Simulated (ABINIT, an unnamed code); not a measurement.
# A GW chain in ABINIT: AlP (F-43m), part 2 of 3

Wanted: ground state, empty states, screening and self-energy for AlP (F-43m).

ABINIT 10.8.3.22 (patched build); PBE and many-body steps on it, plane waves. Known limits of the many-body steps: not at the basis limit; coarse k mesh.

So far. Step 2 (Ground state): The gap is indirect, with the least direct gap 1.76 eV higher.

The database entry behind the starting cell differs from later determinations by our own check (0.1 to 0.3 % short, probably kX units), so it need not match the best structure at ambient conditions.

**3. Bands along the symmetry lines**

Level of this step: DFT, PBE, plane waves, norm-conserving pseudopotentials (ABINIT).

The cheap functional maps the bands first; the places of the edges decide which points the dearer methods must see.

Input file run.abi:

```
acell 3*1.0 Angstrom
rprim 
  -0.000000000000 2.725500000000 2.725500000000
  2.725500000000 -0.000000000000 2.725500000000
  2.725500000000 2.725500000000 -0.000000000000
ntypat 2
znucl 13 15
natom 2
typat 1 2
xred 
  0.000000000000 0.000000000000 0.000000000000
  0.250000000000 0.250000000000 0.250000000000
pp_dirpath "pseudos"
pseudos "Al.upf, P.upf"
ecut 18
iscf -2
irdden 1
kptopt 0
nkpt 50
kpt 
  0.00000000 0.00000000 0.00000000
  -0.06250000 -0.06250000 0.00000000
  -0.12500000 -0.12500000 0.00000000
  -0.18750000 -0.18750000 0.00000000
  -0.25000000 -0.25000000 0.00000000
  -0.31250000 -0.31250000 0.00000000
  -0.37500000 -0.37500000 0.00000000
  -0.43750000 -0.43750000 0.00000000
  -0.50000000 -0.50000000 0.00000000
  -0.48437500 -0.48437500 0.03125000
  -0.46875000 -0.46875000 0.06250000
  -0.45312500 -0.45312500 0.09375000
  -0.43750000 -0.43750000 0.12500000
  -0.42187500 -0.42187500 0.15625000
  -0.40625000 -0.40625000 0.18750000
  -0.39062500 -0.39062500 0.21875000
  -0.37500000 -0.37500000 0.25000000
  -0.37500000 0.00000000 0.37500000
  -0.32812500 0.00000000 0.32812500
  -0.28125000 0.00000000 0.28125000
  -0.23437500 0.00000000 0.23437500
  -0.18750000 0.00000000 0.18750000
  -0.14062500 0.00000000 0.14062500
  -0.09375000 0.00000000 0.09375000
  -0.04687500 0.00000000 0.04687500
  0.00000000 0.00000000 0.00000000
  0.00000000 0.00000000 0.06250000
  0.00000000 0.00000000 0.12500000
  0.00000000 0.00000000 0.18750000
  0.00000000 0.00000000 0.25000000
  0.00000000 0.00000000 0.31250000
  0.00000000 0.00000000 0.37500000
  0.00000000 0.00000000 0.43750000
  0.00000000 0.00000000 0.50000000
  -0.06250000 -0.03125000 0.46875000
  -0.12500000 -0.06250000 0.43750000
  -0.18750000 -0.09375000 0.40625000
  -0.25000000 -0.12500000 0.37500000
  -0.31250000 -0.15625000 0.34375000
  -0.37500000 -0.18750000 0.31250000
  -0.43750000 -0.21875000 0.28125000
  -0.50000000 -0.25000000 0.25000000
  -0.50000000 -0.28125000 0.21875000
  -0.50000000 -0.31250000 0.18750000
  -0.50000000 -0.34375000 0.15625000
  -0.50000000 -0.37500000 0.12500000
  -0.50000000 -0.40625000 0.09375000
  -0.50000000 -0.43750000 0.06250000
  -0.50000000 -0.46875000 0.03125000
  -0.50000000 -0.50000000 0.00000000
istwfk *1
nband 11
nbdbuf 2
tolwfr 1e-08
nstep 40
prtwf 0
prtvol 0
indata_prefix "in"
outdata_prefix "out"
tmpdata_prefix "tmp"
```

Run with:

```
abinit run.abi > log
```

Numbers of over 12 decimals in the logs are rounded to 6 here.

The log of the run:

```text
.Version 10.8.3.22 of ABINIT. v10.8.2 released Aug 2026.

 Symmetries : space group F-4 3 m (#216); Bravais cF (face-center cubic)
[... echo of the input left out ...]
== DATASET  1 ==================================================================
-   mpi_nproc: 1, omp_nthreads: -1 (-1 if OMP is not activated)

--- !DatasetInfo
iteration_state: {dtset: 1, }
dimensions: {natom: 2, nkpt: 50, mband: 11, nsppol: 1, nspinor: 1, nspden: 1, mpw: 1010, }
cutoff_energies: {ecut:  18.0, pawecutdg:  -1.0, }
electrons: {nelect:   8.00000000E+00, charge:   0.00000000E+00, occopt:   1.00000000E+00, tsmear:   1.00000000E-02, }

 Real(R)+Recip(G) space primitive vectors, cartesian coordinates (Bohr,Bohr^-1):
 R(1)=  0.0000000  5.1504486  5.1504486  G(1)= -0.0970789  0.0970789  0.0970789
 R(2)=  5.1504486  0.0000000  5.1504486  G(2)=  0.0970789 -0.0970789  0.0970789
 R(3)=  5.1504486  5.1504486  0.0000000  G(3)=  0.0970789  0.0970789 -0.0970789
 Unit cell volume ucvol=  2.7325314E+02 bohr^3
 Angles (23,13,12)=  6.00000000E+01  6.00000000E+01  6.00000000E+01 degrees

 getcut: wavevector=  0.0000  0.0000  0.0000  ngfft=  30  30  30
         ecut(hartree)=     18.000   => boxcut(ratio)=   2.15895

--- Pseudopotential description ------------------------------------------------
- Al Generated using ONCVPSP code by D. R. Hamann
- 13.00000   3.00000  171031                  znucl, zion, pspdat
12 -101130 2 -1 1876                          pspcod,pspxc,lmax,lloc,mmax
     nproj     2     2     2
  pspatm : epsatm=    4.08140545
         --- l  ekb(1:nproj) -->
             0    5.126667    0.728291
             1    7.287548    0.832437
             2   -2.770497   -0.637722
 pspatm: atomic psp has been read  and splines computed

- P Generated using ONCVPSP code by D. R. Hamann
- 15.00000   5.00000  171031                  znucl, zion, pspdat
12 -101130 2 -1 1298                          pspcod,pspxc,lmax,lloc,mmax
     nproj     2     2     2
  pspatm : epsatm=    8.05910421
         --- l  ekb(1:nproj) -->
[...]
pspatm: atomic psp has been read  and splines computed

--------------------------------------------------------------------------------

================================================================================
 prteigrs : about to open file out_EIG
 Non-SCF case, kpt    1 (  0.00000  0.00000  0.00000), residuals and eigenvalues=
  5.81E-09  2.58E-09  3.60E-09  4.92E-09  3.81E-09  4.64E-09  5.97E-09  2.80E-09
[...]
-2.8161E-01  1.4241E-01  1.4241E-01  1.4241E-01  2.6461E-01  3.1015E-01
  3.1015E-01  3.1015E-01  4.6655E-01  4.6655E-01  5.2201E-01
 Non-SCF case, kpt    2 ( -0.06250 -0.06250  0.00000), residuals and eigenvalues=
  8.01E-09  4.99E-09  1.60E-09  3.31E-09  7.33E-09  7.34E-09  8.38E-09  7.14E-09
[...]
-2.7946E-01  1.2963E-01  1.3739E-01  1.3739E-01  2.7813E-01  3.0370E-01
[...]
9.22E-09  1.89E-09  4.92E-09  4.34E-09  1.48E-09  4.70E-09  6.52E-09  8.11E-09
[...]
-2.7310E-01  1.0154E-01  1.2494E-01  1.2494E-01  2.8761E-01  3.0481E-01
  3.3918E-01  3.3918E-01  4.1547E-01  4.7741E-01  5.6184E-01
[...]
Non-SCF case, kpt   49 ( -0.50000 -0.46875  0.03125), residuals and eigenvalues=
[...]
-1.9490E-01 -5.2884E-02  6.3010E-02  6.3351E-02  2.0278E-01  2.3606E-01
  5.4004E-01  5.4789E-01  5.6433E-01  5.8346E-01  6.0593E-01
 Non-SCF case, kpt   50 ( -0.50000 -0.50000  0.00000), residuals and eigenvalues=
[...]
-1.9497E-01 -5.3302E-02  6.4663E-02  6.4663E-02  1.9988E-01  2.3311E-01
  5.5018E-01  5.5018E-01  5.8566E-01  5.8566E-01  5.8696E-01

--- !ResultsGS
iteration_state: {dtset: 1, }
comment   : Summary of ground state results
lattice_vectors:
- [ -0.0000000,   5.1504486,   5.1504486, ]
- [  5.1504486,  -0.0000000,   5.1504486, ]
- [  5.1504486,   5.1504486,  -0.0000000, ]
lattice_lengths: [   7.28383,    7.28383,    7.28383, ]
lattice_angles: [ 60.000,  60.000,  60.000, ] # degrees, (23, 13, 12)
lattice_volume:   2.7325314E+02
convergence: {deltae:  0.000E+00, res2:  0.000E+00, residm:  9.993E-09, diffor:  0.000E+00, }
etotal    :  -9.28807401E+00
entropy   :   0.00000000E+00
fermie    :   1.42408811E-01
cartesian_stress_tensor: null
pressure_GPa: null
xred      :
- [  0.0000E+00,   0.0000E+00,   0.0000E+00, Al]
- [  2.5000E-01,   2.5000E-01,   2.5000E-01,  P]
cartesian_forces: null
force_length_stats: {min: null, max: null, mean: null, }

 Integrated electronic density in atomic spheres:
 ------------------------------------------------
 Atom  Sphere_radius  Integrated_density
[...]
================================================================================

 ----iterations are completed or convergence reached----

 Mean square residual over all n,k,spin=   50.863E-10; max=  99.925E-10
 reduced coordinates (array xred) for    2 atoms
[...]
cartesian coordinates (angstrom) at end:
    1      0.000000     0.000000     0.000000
    2      1.362750     1.362750     1.362750
 length scales=  1.889726125908  1.889726125908  1.889726125908 bohr
              =  1.000000000000  1.000000000000  1.000000000000 angstroms
 prteigrs : about to open file out_EIG
 Eigenvalues (hartree) for nkpt=  50  k points:
 kpt#   1, nband= 11, wtk=  1.00000, kpt=  0.0000  0.0000  0.0000 (reduced coord)
[...]
kpt#   2, nband= 11, wtk=  1.00000, kpt= -0.0625 -0.0625  0.0000 (reduced coord)
[...]
kpt#   3, nband= 11, wtk=  1.00000, kpt= -0.1250 -0.1250  0.0000 (reduced coord)
[...]
kpt#  49, nband= 11, wtk=  1.00000, kpt= -0.5000 -0.4687  0.0313 (reduced coord)
  -0.19490   -0.05288    0.06301    0.06335    0.20278    0.23606    0.54004    0.54789
   0.56433    0.58346    0.60593
 kpt#  50, nband= 11, wtk=  1.00000, kpt= -0.5000 -0.5000  0.0000 (reduced coord)
  -0.19497   -0.05330    0.06466    0.06466    0.19988    0.23311    0.55018    0.55018
   0.58566    0.58566    0.58696

== END DATASET(S) ==============================================================
================================================================================

 -outvars: echo values of variables after computation  --------
            nband          11
             nkpt          50
          spgroup         216
 [... the other variables as echoed above ...]

 Calculation completed.
```

Numbers from this step:

```
gap                        : 1.564 eV
k of the valence top       : 0, 0, 0
k of the conduction bottom : -0.5, -0.5, 0
least direct gap           : 3.325 eV
```

The gap is 1.564 eV, as in the run before at this level.

Electronic bands along the path, in eV, zero at the top of the highest filled band; v1 is the highest filled band, c1 the lowest empty one:

```
    point      v4     v3     v2     v1    c1    c2     c3     c4
        Γ  -11.54   0.00   0.00   0.00  3.33  4.56   4.56   4.56
  halfway  -10.65  -2.89  -1.30  -1.30  2.86  4.09   7.09   7.09
        X   -9.18  -5.33  -2.12  -2.12  1.56  2.47  11.10  11.10
  halfway   -9.17  -5.24  -2.69  -2.02  1.94  3.20   9.98  10.33
        U   -9.21  -5.04  -3.44  -1.74  2.43  5.12   8.47   8.76
jump to K   -9.21  -5.04  -3.44  -1.74  2.43  5.12   8.47   8.76
  halfway  -10.57  -3.44  -1.95  -0.42  4.31  5.27   5.50   6.21
        Γ  -11.54   0.00   0.00   0.00  3.33  4.56   4.56   4.56
  halfway  -10.88  -3.19  -0.44  -0.44  3.34  5.15   5.15   6.96
        L   -9.85  -5.55  -0.77  -0.77  2.83  4.82   4.82   8.28
  halfway   -9.53  -5.19  -2.61  -1.49  3.95  4.54   6.90   7.72
        W   -9.13  -4.93  -3.19  -2.83  4.32  5.96   6.15   6.39
  halfway   -9.16  -5.16  -2.67  -2.52  2.65  3.59   8.67   9.04
        X   -9.18  -5.33  -2.12  -2.12  1.56  2.47  11.10  11.10
```

The electronic bands as a text plot (rows in eV, shown from -8.0 to 7.2 only):

```
    6.9 |    +++            ++              +         ++++ +
    6.2 |    +             +  +++++        +         +   ++
    5.6 |  ++                 +++  ++               +    + +
    5.0 | +  +            +     ++++++   +++++++++++   ++   +
    4.3 |++++ ++         +      +++++++++           ++++++++
    3.7 | ++++  ++      +   ++++     +  ++++        +++     ++
    3.1 |+    ++  +    +   +          ++    ++++++++          ++
    2.4 |       ++ ++++  ++                                  ++ +
    1.8 |         +++++++                                      ++
    1.2 |
    0.5 |
   -0.1 |**                      ***********
   -0.7 |  ***                ***  ***      *********
   -1.4 |  ** ****         ***   ****    **         ***
   -2.0 |    *    *********     *          *         * **      **
   -2.6 |     **       **     ** **                   *  ******
   -3.3 |                *****  *           *          ******
   -3.9 |       **            **             **
   -4.5 |         *         **                 *
   -5.2 |          *********                    *   *************
   -5.8 |                                        ***
   -6.4 |
   -7.1 |
   -7.7 |
         Γ           X  U|K            Γ         L        W     X
```

**4. Empty states on the mesh, 4×4×4 mesh, 290 bands**

The sums over transitions need many empty states on a uniform mesh; this step solves for them.

Input file run.abi:

```
acell 3*1.0 Angstrom
rprim 
  -0.000000000000 2.725500000000 2.725500000000
  2.725500000000 -0.000000000000 2.725500000000
  2.725500000000 2.725500000000 -0.000000000000
ntypat 2
znucl 13 15
natom 2
typat 1 2
xred 
  0.000000000000 0.000000000000 0.000000000000
  0.250000000000 0.250000000000 0.250000000000
pp_dirpath "pseudos"
pseudos "Al.upf, P.upf"
ecut 18
ngkpt 4 4 4
nshiftk 1
shiftk 0 0 0
kptopt 1
chksymbreak 0
iscf -2
irdden 1
istwfk *1
nband 290
nbdbuf 26
tolwfr 1e-09
nstep 60
prtvol 0
indata_prefix "in"
outdata_prefix "out"
tmpdata_prefix "tmp"
```

Run with:

```
abinit run.abi > log
```

The log of the run:

```text
.Version 10.8.3.22 of ABINIT. v10.8.2 released Aug 2026.

 Symmetries : space group F-4 3 m (#216); Bravais cF (face-center cubic)
[... echo of the input left out ...]
== DATASET  1 ==================================================================
-   mpi_nproc: 1, omp_nthreads: -1 (-1 if OMP is not activated)

--- !DatasetInfo
iteration_state: {dtset: 1, }
dimensions: {natom: 2, nkpt: 8, mband: 290, nsppol: 1, nspinor: 1, nspden: 1, mpw: 1008, }
cutoff_energies: {ecut:  18.0, pawecutdg:  -1.0, }
electrons: {nelect:   8.00000000E+00, charge:   0.00000000E+00, occopt:   1.00000000E+00, tsmear:   1.00000000E-02, }

 Real(R)+Recip(G) space primitive vectors, cartesian coordinates (Bohr,Bohr^-1):
 R(1)=  0.0000000  5.1504486  5.1504486  G(1)= -0.0970789  0.0970789  0.0970789
 R(2)=  5.1504486  0.0000000  5.1504486  G(2)=  0.0970789 -0.0970789  0.0970789
 R(3)=  5.1504486  5.1504486  0.0000000  G(3)=  0.0970789  0.0970789 -0.0970789
 Unit cell volume ucvol=  2.7325314E+02 bohr^3
 Angles (23,13,12)=  6.00000000E+01  6.00000000E+01  6.00000000E+01 degrees

 getcut: wavevector=  0.0000  0.0000  0.0000  ngfft=  30  30  30
         ecut(hartree)=     18.000   => boxcut(ratio)=   2.15895

--- Pseudopotential description ------------------------------------------------
- Al Generated using ONCVPSP code by D. R. Hamann
- 13.00000   3.00000  171031                  znucl, zion, pspdat
12 -101130 2 -1 1876                          pspcod,pspxc,lmax,lloc,mmax
     nproj     2     2     2
  pspatm : epsatm=    4.08140545
         --- l  ekb(1:nproj) -->
             0    5.126667    0.728291
             1    7.287548    0.832437
             2   -2.770497   -0.637722
 pspatm: atomic psp has been read  and splines computed

- P Generated using ONCVPSP code by D. R. Hamann
- 15.00000   5.00000  171031                  znucl, zion, pspdat
12 -101130 2 -1 1298                          pspcod,pspxc,lmax,lloc,mmax
     nproj     2     2     2
  pspatm : epsatm=    8.05910421
         --- l  ekb(1:nproj) -->
[...]
pspatm: atomic psp has been read  and splines computed

--------------------------------------------------------------------------------

================================================================================
 prteigrs : about to open file out_EIG
 Non-SCF case, kpt    1 (  0.00000  0.00000  0.00000), residuals and eigenvalues=
  2.98E-10  8.02E-11  1.53E-10  1.82E-10  1.50E-11  4.07E-11  3.32E-11  2.35E-10
  3.77E-11  2.52E-11  2.99E-10  1.35E-10  3.43E-10  8.90E-10  1.68E-10  3.93E-11
  1.21E-10  1.02E-10  4.48E-11  3.47E-10  7.51E-11  6.34E-10  7.95E-10  5.87E-11
[...]
5.74E-06  1.33E-04
 -2.8161E-01  1.4241E-01  1.4241E-01  1.4241E-01  2.6461E-01  3.1015E-01
  3.1015E-01  3.1015E-01  4.6655E-01  4.6655E-01  5.2201E-01  5.9398E-01
  5.9398E-01  5.9398E-01  7.4059E-01  1.0182E+00  1.0182E+00  1.0182E+00
[...]
7.1799E+00  7.2634E+00  7.2634E+00  7.2656E+00  7.2656E+00  7.2656E+00
  7.2675E+00  7.3180E+00  7.3181E+00  7.3182E+00  7.3684E+00  7.3726E+00
  7.3833E+00  7.3836E+00
 prteigrs : prtvol=0 or 1, do not print more k-points.

--- !ResultsGS
iteration_state: {dtset: 1, }
comment   : Summary of ground state results
lattice_vectors:
- [ -0.0000000,   5.1504486,   5.1504486, ]
- [  5.1504486,  -0.0000000,   5.1504486, ]
- [  5.1504486,   5.1504486,  -0.0000000, ]
lattice_lengths: [   7.28383,    7.28383,    7.28383, ]
lattice_angles: [ 60.000,  60.000,  60.000, ] # degrees, (23, 13, 12)
lattice_volume:   2.7325314E+02
convergence: {deltae:  0.000E+00, res2:  0.000E+00, residm:  9.997E-10, diffor:  0.000E+00, }
etotal    :  -9.28807401E+00
entropy   :   0.00000000E+00
fermie    :   1.42408811E-01
cartesian_stress_tensor: null
pressure_GPa: null
xred      :
- [  0.0000E+00,   0.0000E+00,   0.0000E+00, Al]
- [  2.5000E-01,   2.5000E-01,   2.5000E-01,  P]
cartesian_forces: null
force_length_stats: {min: null, max: null, mean: null, }

 Integrated electronic density in atomic spheres:
 ------------------------------------------------
 Atom  Sphere_radius  Integrated_density
[...]
================================================================================

 ----iterations are completed or convergence reached----

 Mean square residual over all n,k,spin=   30.452E-11; max=  99.967E-11
 reduced coordinates (array xred) for    2 atoms
       0.000000000000      0.000000000000      0.000000000000
       0.250000000000      0.250000000000      0.250000000000

 cartesian coordinates (angstrom) at end:
    1      0.000000     0.000000     0.000000
    2      1.362750     1.362750     1.362750
 length scales=  1.889726125908  1.889726125908  1.889726125908 bohr
              =  1.000000000000  1.000000000000  1.000000000000 angstroms
 prteigrs : about to open file out_EIG
 Eigenvalues (hartree) for nkpt=   8  k points:
 kpt#   1, nband=290, wtk=  0.01563, kpt=  0.0000  0.0000  0.0000 (reduced coord)
[...]
7.16404    7.16404    7.17993    7.17993    7.17993    7.26343    7.26343    7.26555
   7.26555    7.26556    7.26746    7.31804    7.31805    7.31817    7.36841    7.37261
   7.38331    7.38360
 prteigrs : prtvol=0 or 1, do not print more k-points.

== END DATASET(S) ==============================================================
================================================================================

 -outvars: echo values of variables after computation  --------
            nband         290
             nkpt           8
          spgroup         216
 [... the other variables as echoed above ...]

 Calculation completed.
```

This step gave:

| Property | Result |
| --- | --- |
| gap | 1.564 eV |
| k of the valence top | 0, 0, 0 |
| k of the conduction bottom | 0.5, 0.5, 0 |
| least direct gap | 3.325 eV |
| k points computed | 8 |
| lowest point of the top converged band, above the valence top | 186.3599 eV |

On this mesh the gap is 1.564 eV.

**5. Screening, 4×4×4 mesh, 264 bands, screening to 217.7 eV**

The RPA dielectric matrix is built and inverted for each q.

This step: RPA screening on PBE, plane waves, norm-conserving pseudopotentials.

Changes to run.abi since step 4:

```diff
@@ -20,10 +20,11 @@
 chksymbreak 0
-iscf -2
-irdden 1
 istwfk *1
-nband 290
-nbdbuf 26
-tolwfr 1e-09
-nstep 60
-prtvol 0
+occopt 1
+irdwfk 1
+optdriver 3
+nband 264
+ecuteps 8
+inclvkb 2
+awtr 1
+symchi 1
 indata_prefix "in"
```

Run with:

```
abinit run.abi > log
```

The log of the run:

```text
.Version 10.8.3.22 of ABINIT. v10.8.2 released Aug 2026.

 Symmetries : space group F-4 3 m (#216); Bravais cF (face-center cubic)
[... echo of the input left out ...]
== DATASET  1 ==================================================================
-   mpi_nproc: 1, omp_nthreads: -1 (-1 if OMP is not activated)

--- !DatasetInfo
iteration_state: {dtset: 1, }
dimensions: {natom: 2, nkpt: 8, mband: 264, nsppol: 1, nspinor: 1, nspden: 1, mpw: 1008, }
cutoff_energies: {ecut:  18.0, pawecutdg:  -1.0, }
electrons: {nelect:   8.00000000E+00, charge:   0.00000000E+00, occopt:   1.00000000E+00, tsmear:   1.00000000E-02, }

 SCREENING: Calculation of the susceptibility and dielectric matrices

 Based on a program developped by R.W. Godby, V. Olevano, G. Onida, and L. Reining.
 Incorporated in ABINIT by V. Olevano, G.-M. Rignanese, and M. Torrent.
.Using double precision arithmetic ; gwpc =  8

[... cell and pseudopotentials left out ...]
--------------------------------------------------------------------------------

 ==== K-mesh for the wavefunctions ====
 Number of points in the irreducible wedge :     8
[... list of points left out ...]
 Together with 24 symmetry operations and time-reversal symmetry
 yields    64 points in the full Brillouin Zone.

 ==== Q-mesh for the screening function ====
 Number of points in the irreducible wedge :     8
[... list of points left out ...]
 Together with 24 symmetry operations and time-reversal symmetry
 yields    64 points in the full Brillouin Zone.

 setmesh: FFT mesh size selected  =    24x   24x   24
          total number of points  =        13824

 vcoul_init : cutoff-mode = AUXILIARY_FUNCTION
 q-points for optical limit:   1
     1)      0.000010    0.000020    0.000030

- screening: taking advantage of time-reversal symmetry
- Maximum band index for partially occupied states nbvw = 4
- Remaining bands to be divided among processors   nbcw = 260
- Number of bands treated by each node ~260

 Number of electrons calculated from density =    8.0000; Expected =    8.0000
 average of density, n =  0.029277
 r_s =    2.0128
 omega_plasma =   16.5051 [eV]

 calculating chi0 at frequencies [eV] :
  1    0.000000E+00    0.000000E+00
  2    0.000000E+00    1.650509E+01

--------------------------------------------------------------------------------
  q-point number  1        q = ( 0.000000, 0.000000, 0.000000) [r.l.u.]
--------------------------------------------------------------------------------
[... chi0 elements left out ...]
 For q-point:  0.000010 0.000020 0.000030
  dielectric constant =  10.6885
  dielectric constant without local fields =  12.1748

  Average fulfillment of the sum rule on Im[epsilon] for q-point    1 :     94.47  [%]
[... wings left out ...]
  q-point number  2        q = ( 0.250000, 0.000000, 0.000000) [r.l.u.]
--------------------------------------------------------------------------------
[... chi0 elements left out ...]
  Average fulfillment of the sum rule on Im[epsilon] for q-point    2 :     94.81  [%]

 [... 6 further q-points ...]
```

Numbers from this step:

- ε∞ with local fields, on this mesh, along the program's q direction: 10.69
- the same without local fields: 12.17
- plasma frequency: 16.51 eV
- plane waves in the screening matrix: 307

Local fields lower ε∞ by 12 %. On a Γ-centred mesh this coarse the value itself is usually too large, while a short band sum pulls it down.

(Continued in part 3 of 3.)

[Paths, hosts, dates, memory and timing lines, banners, echoed tables and standing remarks are left out of the program output.]

[Logs are printed without paths, hosts, clocks, repeated set-up lines and the standing remarks that a program may print on its own settings, such as how far it seeks lower states.]

[Runs of the session that timed out or met a known fault of the program may be left out.]

[Hosts, paths, dates, database ids (printed as entryN), source tags and the programs' standing remarks are cut or masked in the printed files.]

[G0W0 gaps are taken among the corrected bands and points alone; a level outside them can change the order at an edge.]

[Where the unnamed code stands beside ABINIT at settings called matched, ABINIT's density can come from a denser mesh and the files from another edition; pairs whose starting gaps differed by over 0.03 eV were left out, so agreement reads better than it is.]
